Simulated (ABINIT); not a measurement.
# Excitons of PbO (P4/nmm) on ever denser meshes, part 3 of 3

Aim: follow the lowest exciton of PbO (P4/nmm) as the mesh is refined.

ABINIT 10.8.3; PBE and many-body steps on it, plane waves. Known limits of the many-body steps: not at the basis limit; no spin-orbit coupling; coarse k mesh; bindings not settled in the k mesh.

So far. Step 11 (Empty states on the mesh, 6×6×4 mesh, 44 bands): On this mesh the gap is 1.293 eV.

The database entry behind the starting cell differs from later determinations by our own check (c about 1 % long), so it need not match the best structure at ambient conditions.

### Step 13. Window without empty bands

Level of this step: Bethe-Salpeter equation on PBE with a scissors shift, plane waves, norm-conserving pseudopotentials (ABINIT).

File run.abi:

```
acell 3*1.0 Angstrom
rprim 
  3.960000000000 0.000000000000 0.000000000000
  0.000000000000 3.960000000000 0.000000000000
  0.000000000000 0.000000000000 5.070000000000
ntypat 2
znucl 82 8
natom 4
typat 1 1 2 2
xred 
  0.000000000000 0.500000000000 0.238990104021
  0.500000000000 0.000000000000 0.761009895979
  0.000000000000 0.000000000000 0.000000000000
  0.500000000000 0.500000000000 0.000000000000
pp_dirpath "pseudos"
pseudos "Pb.upf, O.upf"
ecut 42
ngkpt 4 4 2
nshiftk 1
shiftk 0 0 0
kptopt 1
chksymbreak 0
istwfk *1
occopt 1
irdwfk 1
optdriver 99
bs_calctype 1
mbpt_sciss 0.004 eV
bs_loband 25
nband 28
bs_exchange_term 1
bs_coulomb_term 11
bs_coupling 0
bs_algorithm 1
bs_freq_mesh 0 5 0.05 eV
zcut 0.15 eV
ecuteps 3.6
ecutwfn 21
inclvkb 2
irdscr 1
indata_prefix "in"
outdata_prefix "out"
tmpdata_prefix "tmp"
```

Launch:

```sh
$ OMP_NUM_THREADS=1 mpirun -n 4 abinit run.abi > log
```

Numbers of over 12 decimals in the logs are rounded to 6 here.

Output:

```text
.Version 10.8.3 of ABINIT. v10.8.2 released Aug 2026.

 Symmetries : space group P4/n m m (#129); Bravais tP (primitive tetrag.)
================================================================================
 Values of the parameters that define the memory need of the present run
     intxc =       0    ionmov =       0      iscf =       7    lmnmax =       7
     lnmax =       7     mgfft =      40  mpssoang =       4    mqgrid =    3001
     natom =       4  nloc_mem =       1    nspden =       1   nspinor =       1
    nsppol =       1      nsym =      16    n1xccc =    2501    ntypat =       2
    occopt =       1   xclevel =       2
-    mband =          28        mffmem =           1         mkmem =           3
       mpw =        2483          nfft =       40960          nkpt =          12
================================================================================
  Rough estimation (10% accuracy) of disk space for files :
================================================================================

--------------------------------------------------------------------------------
------------- Echo of variables that govern the present computation ------------
--------------------------------------------------------------------------------
 -outvars: echo values of preprocessed input variables --------
            acell      1.8897261259E+00  1.8897261259E+00  1.8897261259E+00 Bohr

     bs_algorithm           1
     bs_freq_mesh      0.00000000E+00  1.83746611E-01  1.83746611E-03 Hartree
        bs_loband          25
      chksymbreak           0
             ecut      2.10000000E+01 Hartree
          ecuteps      3.60000000E+00 Hartree
          ecutwfn      2.10000000E+01 Hartree
-          fftalg         312
           irdscr           1
[...]
12 -101130 3 -1 1692                          pspcod,pspxc,lmax,lloc,mmax
     nproj     2     2     2     1
  pspatm : epsatm=   27.21822286
         --- l  ekb(1:nproj) -->
[...]
3    9.337611
 pspatm: atomic psp has been read  and splines computed

- O Generated using ONCVPSP code by D. R. Hamann
-  8.00000   6.00000  171031                  znucl, zion, pspdat
12 -101130 2 -1 936                           pspcod,pspxc,lmax,lloc,mmax
     nproj     2     2     1     0
  pspatm : epsatm=    6.17005460
         --- l  ekb(1:nproj) -->
             0    7.236699    0.997689
             1   -5.226880   -1.288032
             2   -1.331955
 pspatm: atomic psp has been read  and splines computed

   3.73948708E+03                                ecore*ucvol(ha*bohr**3)
--------------------------------------------------------------------------------

 ==== K-mesh for the wavefunctions ====
 Number of points in the irreducible wedge :    12
 Reduced coordinates and weights :

     1)     0.00000000E+00  0.00000000E+00  0.00000000E+00       0.03125
     2)     2.50000000E-01  0.00000000E+00  0.00000000E+00       0.12500
     3)     5.00000000E-01  0.00000000E+00  0.00000000E+00       0.06250
[...]
Together with 16 symmetry operations and time-reversal symmetry
 yields    32 points in the full Brillouin Zone.

 ==== Q-mesh for the screening function ====
 Number of points in the irreducible wedge :    12
 Reduced coordinates and weights :

[...]
11)     5.00000000E-01  2.50000000E-01  5.00000000E-01       0.12500
    12)     5.00000000E-01  5.00000000E-01  5.00000000E-01       0.03125

 Together with 16 symmetry operations and time-reversal symmetry
 yields    32 points in the full Brillouin Zone.

--- !ERROR
message: |
    BSp%nbnds cannot be smaller than homo
    while BSp%nbnds = 28 and Dtset%nelect =    56.00

--- !ERROR
message: |
    BSp%nbnds cannot be smaller than homo
    while BSp%nbnds = 28 and Dtset%nelect =    56.00

--- from the log ---
BSp%nbnds cannot be smaller than homo
    while BSp%nbnds = 28 and Dtset%nelect =    56.00
```

Elapsed: 3.1 s, on 4 MPI ranks of AMD EPYC 7R43, shared host; peak memory 0.23 GiB.

The run stopped with an error after 3.1 s.

The program's words: BSp%nbnds cannot be smaller than homo while BSp%nbnds = 28 and Dtset%nelect =    56.00

The fault put into this input: window without empty bands.

### Step 14. The runs together

Times are wall times on 4 MPI ranks of AMD EPYC 7R43, shared host, good to a factor of about two.

| run | mesh | transitions | broadening (eV) | direct gap (eV) | lowest state (eV) | binding (eV) | mesh cell's term (eV) | tallest peak (eV) | height | time |
| --- | --- | --- | --- | --- | --- | --- | --- | --- | --- | --- |
| excitons | 4×4×2 | 1344 | 0.15 | 2.119 | 1.715 | 0.403 | 0.462 | 3.20 | 18.2 | 57 s |
| triplet (no exchange term) | 4×4×2 | 480 | 0.15 | 2.119 | 1.711 | 0.407 | 0.462 | - | - | 12 s |
| beyond Tamm-Dancoff | 4×4×2 | 480 | 0.15 | 2.119 | 1.720 | 0.399 | 0.462 | 3.20 | 16.4 | 20 s |
| model screening | 4×4×2 | 1344 | 0.15 | 2.119 | - | - | 0.462 | 3.20 | 18.1 | 49 s |
| denser, shifted k mesh (4×4×4) | 4×4×4 | 2688 | 0.15 | 2.315 | - | - | 0.367 | 3.25 | 16.4 | 3.1 min |
| denser, shifted k mesh (6×6×4) | 6×6×4 | 6048 | 0.15 | 2.255 | - | - | 0.280 | 3.05 | 15.9 | 17 min |

### Step 15. Results

| Quantity | Value |
| --- | --- |
| excitons | lowest state 1.715 eV (not settled in the k mesh) |
| triplet (no exchange term) | lowest state 1.711 eV (not settled in the k mesh) |
| beyond Tamm-Dancoff | lowest state 1.720 eV (not settled in the k mesh) |
| model screening | tallest peak 3.2 eV |
| denser, shifted k mesh (4×4×4) | tallest peak 3.2 eV |
| denser, shifted k mesh (6×6×4) | tallest peak 3.0 eV |

On the 4×4×2 mesh the lowest exciton lies at 1.715 eV, 0.403 eV below the direct gap; one cell of the mesh carries a screened Coulomb term of 0.46 eV by a cubic estimate, rough for this lattice, so this binding is not shown settled. Triplet (no exchange term), against «excitons (4×4×2)»: the lowest state stays within 0.01 eV (keys changed: bs_loband, nband, bs_exchange_term and bs_freq_mesh). Triplets are dark. Beyond Tamm-Dancoff, against «excitons (4×4×2)»: the lowest state stays within 0.01 eV (keys changed: bs_loband, nband, bs_coupling and bs_freq_mesh). Model screening, against «excitons (4×4×2)»: the tallest peak stays (keys changed: bs_coulomb_term, bs_algorithm, irdscr, mdf_epsinf, irdden, bs_haydock_niter and bs_haydock_tol). Denser, shifted k mesh (4×4×4), against «model screening (4×4×2)»: the tallest peak goes from 3.20 eV to 3.25 eV (keys changed: ngkpt, shiftk, kptopt and ecuteps). Denser, shifted k mesh (6×6×4), against «denser, shifted k mesh (4×4×4)»: the tallest peak goes from 3.25 eV to 3.05 eV (keys changed: ngkpt). For «beyond Tamm-Dancoff» the program prints the energy to 0.01 eV alone, so further digits and smaller shifts mean nothing. A rigid shift treats all transitions alike. In the G0W0 table the openings from the upper filled bands to the empty bands at the same k run from −0.06 to +0.55 eV (median +0.45), where the shift is +0.004 eV, so peaks stand off by such differences. Lines within a few meV of each other can be one level split by numerical noise, or distinct levels. Screening is static and electronic alone, and only transitions inside the band window count. The 4×4×2 mesh is coarse for this cell, which bears on the long-range parts of exchange and screening. Where an edge is built on 6p states of lead, bismuth or thallium, scalar-relativistic gaps usually stand too wide, by a few tenths to over one eV. The many-body steps are scalar-relativistic: spin-orbit coupling is not in them.

[Paths, hosts, dates, memory and timing lines, banners, echoed tables and standing remarks are left out of the program output.]

[Logs are printed without paths, hosts, clocks, repeated set-up lines and the standing remarks that a program may print on its own settings, such as how far it seeks lower states.]

[Runs of the session that timed out or met a known fault of the program may be left out.]

[Hosts, paths, dates, database ids (printed as entryN), source tags and the programs' standing remarks are cut or masked in the printed files.]

[G0W0 gaps are taken among the corrected bands and points alone; a level outside them can change the order at an edge.]

[Where the unnamed code stands beside ABINIT at settings called matched, ABINIT's density can come from a denser mesh and the files from another edition; pairs whose starting gaps differed by over 0.03 eV were left out, so agreement reads better than it is.]
